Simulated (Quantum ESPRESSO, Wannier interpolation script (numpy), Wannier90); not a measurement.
# Turning the moments of TaRu, part 2 of 2

Aim: see how the Hall vector of TaRu follows the direction of the moments.

Quantum ESPRESSO and Wannier90; PBE, plane waves, spinors with spin–orbit coupling; Wannier interpolation.

So far. Step 6 (Interpolation on dense meshes): The model follows the run's bands within 1.5 eV of the Fermi energy to 40 meV r.m.s. and 190 meV at worst, inside the 50 and 400 meV that were set as limits. Step 6 (Interpolation on dense meshes): On the meshes from coarse to fine the spin Hall component z:xy at 200 K reads 738, 743 and 714 (hbar/e) S/cm. The last step changes it by about 4 %.

## (7) The state with spin–orbit coupling, Quantum ESPRESSO

Level of this step: PBE plane-wave DFT on spinors with spin-orbit coupling, PseudoDojo norm-conserving fully relativistic potentials (Quantum ESPRESSO).

The moments are set along another axis, and the chain is run anew.

Starting order: parallel moments, majority spin along (0.58, 0.58, 0.58).

Contents of scf.in:

```
&control
  calculation = 'scf', prefix = 'w', outdir = './tmp', pseudo_dir = './pseudo'
/
&system
  ibrav = 0, nat = 2, ntyp = 2
  ecutwfc = 71
  occupations = 'smearing', smearing = 'fd', degauss = 0.003675
  nbnd = 55
  noncolin = .true., lspinorb = .true.
  starting_magnetization(2) = 0.141, angle1(2) = 54.7356, angle2(2) = 45.0000
/
&electrons
  conv_thr = 1e-09, mixing_beta = 0.4, mixing_mode = 'plain', electron_maxstep = 100
/
CELL_PARAMETERS angstrom
 3.18700000 0.00000000 0.00000000
 0.00000000 3.18700000 0.00000000
 0.00000000 0.00000000 3.18700000
ATOMIC_SPECIES
 Ta 1.0 Ta.upf
 Ru 1.0 Ru.upf
ATOMIC_POSITIONS crystal
 Ta 0.50000000 0.50000000 0.50000000
 Ru 0.00000000 0.00000000 0.00000000
K_POINTS automatic
 7 7 7 0 0 0
```

Run with:

```sh
$ OMP_NUM_THREADS=1 mpirun -n 4 pw.x -nk 4 -in scf.in > scf.out
```

The log of the run:

```text
[excerpt: banner, timings and solver notes left out]
[banner, memory and clock lines left out]
     bravais-lattice index     =            0
     lattice parameter (alat)  =       6.0226  a.u.
     unit-cell volume          =     218.4453 (a.u.)^3
     number of atoms/cell      =            2
     number of atomic types    =            2
     number of electrons       =        29.00
[...]
xc contribution           =     -63.81025389 Ry
     ewald contribution        =    -255.61514015 Ry
     total magnetization       =     0.00     0.00     0.00 Bohr mag/cell
     absolute magnetization    =     0.00 Bohr mag/cell
     convergence has been achieved in  16 iterations
     XML data file, charge density, pseudopotentials, collected wavefunctions
                                        0.00s GPU  (     631 calls)
                                        0.00s GPU  (     631 calls)
[key lines of the parts left out:]
!    total energy              =    -332.66535397 Ry
the Fermi energy is    21.0687 ev
```

It took 2.2 min on 4 MPI ranks of Arm Neoverse N1, shared host; 9 min of CPU time.

Numbers from this step:

* Fermi energy: 21.07 eV
* magnetization: 0, 0, 0 μB
* absolute magnetization: 0 μB

The moments are lost.

## (8) Subspace and localisation

Wannier90 is run for this member, with up to 200 localisation steps.

Contents of w.win:

```
num_wann = 36
num_bands = 74
exclude_bands = 1-16
dis_win_max = 62.74
dis_froz_max = 24.07
dis_num_iter = 200
dis_conv_tol = 1e-7
dis_mix_ratio = 0.8
num_iter = 200
conv_tol = 1e-6
conv_window = 4
num_print_cycles = 50
guiding_centres = true
spinors = true
spn_formatted = true
write_u_matrices = true
begin projections
f=0.500000,0.500000,0.500000:s;p;d
f=0.000000,0.000000,0.000000:s;p;d
end projections
begin unit_cell_cart
ang
 3.18700000 0.00000000 0.00000000
 0.00000000 3.18700000 0.00000000
 0.00000000 0.00000000 3.18700000
end unit_cell_cart
begin atoms_frac
Ta 0.50000000 0.50000000 0.50000000
Ru 0.00000000 0.00000000 0.00000000
end atoms_frac
mp_grid = 4 4 4
begin kpoints
 0.0000000000 0.0000000000 0.0000000000
 0.0000000000 0.0000000000 0.2500000000
 0.0000000000 0.0000000000 0.5000000000
 ... (the rest of the uniform mesh)
end kpoints
```

Run with:

```sh
$ OMP_NUM_THREADS=1 mpirun -n 4 wannier90.x w > wannier90.out
```

The log of the run:

```text
[excerpt: banners, tables of k-points and intermediate centres left out]
                                    SYSTEM
                                    ------
                              Lattice Vectors (Ang)
                    a_1     3.187000   0.000000   0.000000
                    a_2     0.000000   3.187000   0.000000
                    a_3     0.000000   0.000000   3.187000
                   Unit Cell Volume:      32.37026  (Ang^3)
                        Reciprocal-Space Vectors (Ang^-1)
                    b_1     1.971505   0.000000   0.000000
[...]
 All done: wannier90 exiting
```

This step gave:

```yaml
gauge_invariant_spread: 31.41 Å²
diagonal_spread: 0.002033 Å²
off_diagonal_spread: 6.026 Å²
total_spread: 37.44 Å²
```

## (9) Sums over the zone

The same sums are made on Wannier90's model.

Contents of berry.in:

```
seed = w
model = wannier90
reduce_mesh = true
fermi_energy = 21.06867
temperature = 200
threads = 4
electrons = 13
meshes = 32 32 32  64 64 64  100 100 100
outer_window = 12.1 62.74
frozen_window = 12.1 24.07
l_leaves_out = 2 5  # p shells of the metals
broadening = 0.1
```

Run with:

```sh
$ python berry.py berry.in
```

The log of the run:

```text
Wannier interpolation of Berry-phase quantities

 bands 74, functions 36, k-points 64 (4 4 4), neighbours 6
 states in the outer window: 66 to 72; frozen: 16 to 22
 subspace: Omega_I = 31.4144 A^2 [...]; least singular value of the projections 5.33e-02; [...]; share on the trial orbitals 0.9746
 total spread 37.4429 A^2
   n      centre (A)                     spread (A^2)
   1    0.7190    1.5935    1.5935     1.1336
   2    1.5935    2.4680    1.5935     1.1334
   3    1.5935    1.5935    0.7190     1.1336
   4    1.5935    1.5935    2.4680     1.1336
   5    2.4680    1.5935    1.5935     1.1336
   6    2.4680    1.5935    1.5935     1.1338
[...]
sums are averaged over 96 operations of the point group (48 with time reversal)
 Fermi level of the model for 13 electrons at 200 K: 21.0844 eV (+16 meV from the typed one)
 model ready after 12 s

 anomalous Hall conductivity at the Fermi level (S/cm)
   mesh            T = 0: yz          zx          xy    |  T: yz          zx          xy       seconds   points summed
   32   32   32          0.0         0.0         0.0  |         0.0         0.0         0.0      46.1     32768
   64   64   64          0.0         0.0         0.0  |         0.0         0.0         0.0      15.3     10560
  100  100  100          0.0         0.0         0.0  |         0.0         0.0         0.0      40.6     29120
 mesh 32 32 32: spin Hall z:xy x:yz y:zx     737.4     737.4     737.4; orbital    2121.2    2121.2    2121.2; Nernst   0.000   0.000   0.000
 mesh 64 64 64: spin Hall z:xy x:yz y:zx     743.1     743.1     743.1; orbital    2126.5    2126.5    2126.5; Nernst   0.000   0.000   0.000
 mesh 100 100 100: spin Hall z:xy x:yz y:zx     714.0     714.0     714.0; orbital    2146.4    2146.4    2146.4; Nernst   0.000   0.000   0.000
 largest part removed by the averaging on the shifted mesh 32 32 32 (noise of model and mesh): ahc 1, shc 34, ohc 199

 at the Fermi level, T = 200 K: states below 13.000, density of states 3.796 /eV a cell
[...]
plasma energies xx yy zz (eV):    5.739    5.739    5.739
[...]
spin Hall conductivity ((hbar/e) S/cm); rows current, columns field
   x         0.0        0.0        0.0
             0.0        0.0      714.0
             0.0     -714.0        0.0
   y         0.0        0.0     -714.0
             0.0        0.0        0.0
           714.0        0.0        0.0
   z         0.0      714.0        0.0
          -714.0        0.0        0.0
             0.0        0.0        0.0
 orbital (atom-centred) Hall conductivity ((hbar/e) S/cm); rows current, columns field
   x         0.0        0.0        0.0
             0.0        0.0     2146.4
             0.0    -2146.4        0.0
   y         0.0        0.0    -2146.4
             0.0        0.0        0.0
          2146.4        0.0        0.0
   z         0.0     2146.4        0.0
         -2146.4        0.0        0.0
             0.0        0.0        0.0
[...]
done after 114 s
```

Wall time 1.9 min (4 threads); peak memory 0.45 GiB.

The model could not be held against a path, so its sums are not taken as properties.

Read from the output:

```yaml
least_singular_value_of_the_projections: 0.05335
```

## (10) What came out

| Quantity | Value |
| --- | --- |
| comparison | none obtained |

In words: Fewer than two runs gave values that stand (spin along (0.58, 0.58, 0.58): the model could not be checked on a path), so the series gives no comparison.

[Logs and program files are shortened in this print: banners, set-up blocks, solver, clock and traceback lines can be left out without a mark of their own.]

[Logs are printed without paths, hosts, clocks, repeated set-up lines and the standing remarks that a program may print on its own settings, such as how far it seeks lower states.]

[Hosts, paths, dates, database ids (printed as entryN), source tags and the programs' standing remarks are cut or masked in the printed files.]

[Where a cell is said to come from a database of computed structures, the database is the Materials Project.]

[Lattice constants of own cells that a recipe calls measured were typed without a cited source.]

[This study's Quantum ESPRESSO runs used version 7.5.]
